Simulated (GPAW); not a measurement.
**ZrO2 (Cubic zirconia, Fm-3m): the Zr L₃ absorption edge**

Aim: the dependence of the Zr L₃ near-edge features of ZrO2 (Cubic zirconia, Fm-3m) on volume.

Calculated with GPAW 26.7.0; X-ray absorption from dipole matrix elements to empty bands, plane-wave PAW PBE.

The database entry behind the starting cell differs from later determinations by our own check (about 0.5 % short), so it need not match the best structure at ambient conditions.

## 1. Starting point

The structure is cubic, space group Fm-3m (No. 225). The conventional cell has a = 5.070 Å, b = 5.070 Å, c = 5.070 Å, α = 90.00°, β = 90.00°, γ = 90.00°. Nearest to Zr lie 8 O at 2.20 Å. Nearest to O lie 4 Zr at 2.20 Å. Farther neighbours and most contacts between anions are not listed.

As a file:

```cif
data_structure
_symmetry_space_group_name_H-M 'P 1'
_symmetry_Int_Tables_number 1
_cell_length_a 3.5850
_cell_length_b 3.5850
_cell_length_c 3.5850
_cell_angle_alpha 60.000
_cell_angle_beta 60.000
_cell_angle_gamma 60.000
_cell_volume 32.58
loop_
_atom_site_label
_atom_site_type_symbol
_atom_site_fract_x
_atom_site_fract_y
_atom_site_fract_z
_atom_site_occupancy
Zr1 Zr 0.00000 0.00000 0.00000 1
O2 O 0.75000 0.75000 0.75000 1
O3 O 0.25000 0.25000 0.25000 1
```

## 2. The field without a hole

A plain self-consistent run shows whether there is a gap, which decides the set-up of the core-hole run.

scf.py reads:

```python
import numpy as np
from ase import Atoms
from ase.parallel import parprint, paropen
from gpaw import GPAW, PW, FermiDirac, Mixer, MixerDif, setup_paths
from gpaw.test import gen
setup_paths.insert(0, '.')
gen('Zr', name='nch2p', xcname='PBE', corehole=(2, 1, 0), write_xml=True)
from gpaw.mpi import world
world.barrier()

atoms = Atoms('ZrO2',
    cell=[[0, 2.535, 2.535],
     [2.535, 0, 2.535],
     [2.535, 2.535, 0]],
    scaled_positions=[[0, 0, 0],
     [0.75, 0.75, 0.75],
     [0.25, 0.25, 0.25]],
    pbc=True)
atoms.calc = calc = GPAW(legacy_gpaw=True, mode=PW(500, force_complex_dtype=True), xc='PBE', setups={0: 'nch2p'},
    kpts={'size': (8, 8, 8), 'gamma': True}, occupations=FermiDirac(0.05),
    charge=0, mixer=Mixer(0.1, 5, 50), maxiter=150,
    convergence={'density': 0.0001, 'eigenstates': 1e-6}, txt='scf.txt')
energy = atoms.get_potential_energy() + calc.get_reference_energy()
ef = calc.get_fermi_level()
out = dict(energy=energy, fermi=ef, forces=atoms.get_forces().tolist())
parprint(f'all-electron energy {energy:.4f} eV, Fermi level {ef:.4f} eV')
ev = np.array([[calc.get_eigenvalues(k, s) for k in range(len(calc.get_ibz_k_points()))] for s in range(calc.get_number_of_spins())])
out['homo'], out['lumo'], out['counts'] = ev[ev < ef].max(), ev[ev > ef].min(), sorted(set((ev < ef).sum((0, 2)).tolist()))
out['filled'] = (ev[:, 0] < ef).sum(1).tolist()
import json
with paropen('out.json', 'w') as f:
    json.dump(out, f)
```

On the command line:

```console
$ OMP_NUM_THREADS=1 mpirun -n 4 gpaw python scf.py
```

Numbers of over 12 decimals in the logs are rounded to 6 here.

Log:

```text
Input parameters:
  convergence: {density: 0.0001,
                eigenstates: 1e-06}
  kpts: {gamma: True,
         size: (8, 8, 8)}
  maxiter: 150
  mixer: {backend: pulay,
          beta: 0.1,
          method: separate,
          nmaxold: 5,
          weight: 50}
  mode: {ecut: 500.0,
         force_complex_dtype: True,
         name: pw}
  occupations: {fixmagmom: False,
                name: fermi-dirac,
                width: 0.05}
  setups: {0: nch2p}
  xc: PBE

Initialize ...

[... PAW data sets ...]

Reference energy: -101975.276874  # eV

Spin-paired calculation

[... convergence settings ...]
Symmetries present (total): 48
  [... symmetry matrices ...]

512 k-points: 8 x 8 x 8 Monkhorst-Pack grid + [1/16,1/16,1/16]
29 k-points in the irreducible part of the Brillouin zone
       k-points in crystal coordinates                weights
   0:     0.00000000    0.00000000    0.00000000          1/512
   1:     0.12500000    0.12500000    0.00000000          6/512
   2:     0.12500000    0.12500000    0.12500000          8/512
   3:     0.25000000    0.12500000    0.12500000         12/512
   4:     0.25000000    0.25000000    0.00000000          6/512
   5:     0.25000000    0.25000000    0.12500000         24/512
   6:     0.25000000    0.25000000    0.25000000          8/512
   7:     0.37500000    0.25000000   -0.37500000         24/512
   8:     0.37500000    0.25000000    0.12500000         24/512
   9:     0.37500000    0.25000000    0.25000000         24/512
          ...
  28:     0.50000000    0.50000000    0.50000000          4/512

Wave functions: Plane wave expansion
  Cutoff energy: 500.000 eV
  Number of coefficients (min, max): 806, 869
  Pulay-stress correction: 0.000000 eV/Ang^3 (de/decut=0.000000)
  Using FFTW library
  Wavefunction extrapolation:
    Improved wavefunction reuse through dual PAW basis

Occupation numbers: Fermi-Dirac:
  width: 0.0500  # eV

Eigensolver
   Davidson(niter=2)

Densities:
  Coarse grid: 20*20*20 grid
  Fine grid: 40*40*40 grid
  Total Charge: 0.000000

Density mixing:
  Method: separate
  Backend: pulay
  Linear mixing parameter: 0.1
  old densities: 5
  Width of damping distribution: 1.1
  Damping of long wavelength oscillations: 50

[... Hamiltonian set-up ...]
Number of atoms: 3
Number of atomic orbitals: 21
Number of bands in calculation: 19
Number of valence electrons: 24
Bands to converge: occupied

... initialized

Initializing position-dependent things.

Density initialized from atomic densities
Creating initial wave functions:
  19 bands from LCAO basis set

                   O

           O

       Zr

Atomic positions and initial magnetic moments

Positions:
   0 Zr     0.000000    0.000000    0.000000    ( 0.0000,  0.0000,  0.0000)
   1 O      3.802500    3.802500    3.802500    ( 0.0000,  0.0000,  0.0000)
   2 O      1.267500    1.267500    1.267500    ( 0.0000,  0.0000,  0.0000)

Unit cell:
           periodic     x           y           z      points  spacing
  1. axis:    yes    0.000000    2.535000    2.535000    20     0.1464
  2. axis:    yes    2.535000    0.000000    2.535000    20     0.1464
  3. axis:    yes    2.535000    2.535000    0.000000    20     0.1464

  Lengths:   3.585031   3.585031   3.585031
  Angles:   60.000000  60.000000  60.000000

Effective grid spacing dv^(1/3) = 0.1597

iter:   1   -30.961760
iter:   2   -28.965339   -0.65  -0.88
iter:   3   -27.119055   -0.35  -1.00
iter:   4   -27.150592   -1.50  -1.36
iter:   5   -27.137978   -1.83  -1.42
iter:   6   -27.135659   -2.28  -2.27
iter:   7   -27.209658   -1.87  -2.50
iter:   8   -27.130683   -2.07  -1.88
iter:   9   -27.131027   -3.06  -3.34
iter:  10   -27.131135c  -3.95  -3.26
iter:  11   -27.131154c  -4.65  -3.51
iter:  12   -27.131133c  -5.14  -3.63
iter:  13   -27.131133c  -5.91  -4.11c
iter:  14   -27.131133c  -6.57c -4.26c

Converged after 14 iterations.

Dipole moment: (-0.000000, -0.000000, -0.000000) |e|*Ang

Energy contributions relative to reference atoms: (reference = -101975.276874)

Kinetic:        +21.485647
Potential:      -24.054457
External:        +0.000000
XC:             -24.759820
Entropy (-ST):   -0.000000
Local:           +0.197497
SIC:             +0.000000
--------------------------
Free energy:    -27.131133
Extrapolated:   -27.131133

Showing only first 2 kpts
 Kpt  Band  Eigenvalues  Occupancy
  0    10      7.74571    2.00000
  0    11      7.74571    2.00000
  0    12     11.68811    0.00000
  0    13     11.68811    0.00000

  1    10      7.78792    2.00000
  1    11      7.78803    2.00000
  1    12     11.86260    0.00000
  1    13     12.17632    0.00000

Fermi level: 9.29790

Gap: 3.357 eV
Transition (v -> c):
  (s=0, k=24, n=11, [0.50, 0.50, 0.00]) -> (s=0, k=0, n=12, [0.00, 0.00, 0.00])
Direct/indirect transitions are different
Direct gap: 3.817 eV
Transition at: (s=0, k=24, n=11, [0.50, 0.50, 0.00])

Forces in eV/Ang:
  0 Zr    0.00000   -0.00000   -0.00000
  1 O    -0.00000   -0.00000   -0.00000
  2 O     0.00000   -0.00000    0.00000
Scalar-relativistic atomic PBE calculation for Zr (Zirconium, Z=40)
Core hole in 2p state (2p occupation: 6.0)
750 radial gridpoints.
|------------------------------------------------|
|------------------------------------------------|
[... the atom generator's iteration count ...]

Energy contributions:
-------------------------
Kinetic:    +3697.356999
XC:          -113.874812
Potential:  -7181.004643
-------------------------
Total:      -3597.522456

state      eigenvalue         ekin         rmax
-----------------------------------------------
1s^2.0 :  -654.617466   831.358724        0.024
2s^2.0 :   -90.722655   166.834672        0.137
2p^6.0 :   -80.942409   161.053569        0.109
3s^2.0 :   -14.868161    42.914655        0.408
3p^6.0 :   -11.674578    39.551555        0.402
3d^10.0:    -6.420682    34.317204        0.347
4s^2.0 :    -2.002043     8.963425        1.078
4p^6.0 :    -1.193129     7.088023        1.180
4d^2.0 :    -0.132306     2.901221        1.595
5s^2.0 :    -0.163087     1.040343        3.155
5p^0.0 :    -0.054032     0.527201        4.133
-----------------------------------------------
(units: Bohr and Hartree)

Generating PAW setup
Kinetic energy of the core from tauc = 3693.204002
Cutoffs:
rc(s)=2.500
rc(p)=2.520
rc(d)=2.350
rc(vbar)=2.400
rc(comp)=2.370
rc(nct)=2.520

Kinetic energy of the core states: 3629.018882
Charge: 0.0
Core electrons: 28.0
Valence electrons: 12.0
Pseudo-core charge: 0.001344
Shape function alpha=1.780
Pseudo-electron charge 7.294080
state    eigenvalue         norm
--------------------------------
4s(2) :    -2.002043     0.558495
5s(2) :    -0.163087     0.972622
4p(6) :    -1.193129     0.434398
5p(0) :    -0.054032     0.977155
4d(2) :    -0.132306     0.812057
*d    :     0.867694
--------------------------------

Diagonalizing with gridspacing h=0.050

state   all-electron     PAW
-------------------------------
4s:      -2.002043    -2.002539
4p:      -1.193129    -1.193849
4d:      -0.132306    -0.132763
*f:                    0.061535
-------------------------------
all-electron energy -102002.4080 eV, Fermi level 9.2979 eV
```

Run time: 6.7 s. Hardware: 4 MPI ranks of Intel Xeon Platinum 8488C (Sapphire Rapids), shared host; peak memory 0.18 GiB.

The mesh shows a gap of 3.36 eV, so the hole is first treated in a charged cell, without the excited electron.

## 3. Supercell without a hole, the energy reference

The photon energy needs a difference of total energies, so the cell and mesh of the coming hole run are first run without a hole.

scf.py: that of step 2 with these lines changed.

```diff
@@ -10,12 +10,27 @@
 
-atoms = Atoms('ZrO2',
-    cell=[[0, 2.535, 2.535],
-     [2.535, 0, 2.535],
-     [2.535, 2.535, 0]],
+atoms = Atoms('Zr6O12',
+    cell=[[2.535, 5.07, 2.535],
+     [5.07, -2.535, -2.535],
+     [-2.535, 5.07, -2.535]],
     scaled_positions=[[0, 0, 0],
-     [0.75, 0.75, 0.75],
-     [0.25, 0.25, 0.25]],
+     [0.5, 0.33333333, 0.16666667],
+     [0, 0.66666667, 0.33333333],
+     [0, 0.33333333, 0.66666667],
+     [0.5, 0.66666667, 0.83333333],
+     [0.5, 0, 0.5],
+     [0.125, 0, 0.625],
+     [0.625, 0.33333333, 0.79166667],
+     [0.125, 0.66666667, 0.95833333],
+     [0.125, 0.33333333, 0.29166667],
+     [0.625, 0.66666667, 0.45833333],
+     [0.625, 0, 0.125],
+     [0.375, 0, 0.875],
+     [0.875, 0.33333333, 0.04166667],
+     [0.375, 0.66666667, 0.20833333],
+     [0.375, 0.33333333, 0.54166667],
+     [0.875, 0.66666667, 0.70833333],
+     [0.875, 0, 0.375]],
     pbc=True)
 atoms.calc = calc = GPAW(legacy_gpaw=True, mode=PW(500, force_complex_dtype=True), xc='PBE', setups={0: 'nch2p'},
-    kpts={'size': (8, 8, 8), 'gamma': True}, occupations=FermiDirac(0.05),
+    kpts={'size': (3, 4, 4), 'gamma': True}, occupations=FermiDirac(0.02),
     charge=0, mixer=Mixer(0.1, 5, 50), maxiter=150,
```

Log:

```text
Input parameters:
  convergence: {density: 0.0001,
                eigenstates: 1e-06}
  kpts: {gamma: True,
         size: (3, 4, 4)}
  maxiter: 150
  mixer: {backend: pulay,
          beta: 0.1,
          method: separate,
          nmaxold: 5,
          weight: 50}
  mode: {ecut: 500.0,
         force_complex_dtype: True,
         name: pw}
  occupations: {fixmagmom: False,
                name: fermi-dirac,
[...]
5s(2) :    -0.163087     0.972622
4p(6) :    -1.193129     0.434398
5p(0) :    -0.054032     0.977155
4d(2) :    -0.132306     0.812057
*d    :     0.867694
--------------------------------

Diagonalizing with gridspacing h=0.050

state   all-electron     PAW
-------------------------------
4s:      -2.002043    -2.002539
4p:      -1.193129    -1.193849
4d:      -0.132306    -0.132763
*f:                    0.061535
-------------------------------
all-electron energy -612014.4430 eV, Fermi level 9.0949 eV
[key lines of the parts left out:]
Converged after 23 iterations.
Dipole moment: (-0.000000, 0.000000, 0.000000) |e|*Ang
Free energy:   -162.786947
Fermi level: 9.09489
```

The job ended after 94 s (4 MPI ranks; peak memory 0.38 GiB; 6.2 min of CPU time).

Reference energy: -612014.443 eV with the cores included.

(Continued in part 2 of 4.)

[Banner, clock and machine lines of the logs are left out without a mark of their own.]

[Logs are printed without paths, hosts, clocks, repeated set-up lines and the standing remarks that a program may print on its own settings, such as how far it seeks lower states.]

[Hosts, paths, dates, database ids (printed as entryN), source tags and the programs' standing remarks are cut or masked in the printed files.]

[Lists of maxima count a maximum above −3 eV only where it reaches 4 % of the highest in the window and stands out from its surroundings by 2 % of it (1.5 % where it reaches 55 %); shoulders and weaker maxima are passed over, and of the rest the first, up to two pre-edge ones and the few strongest are named.]
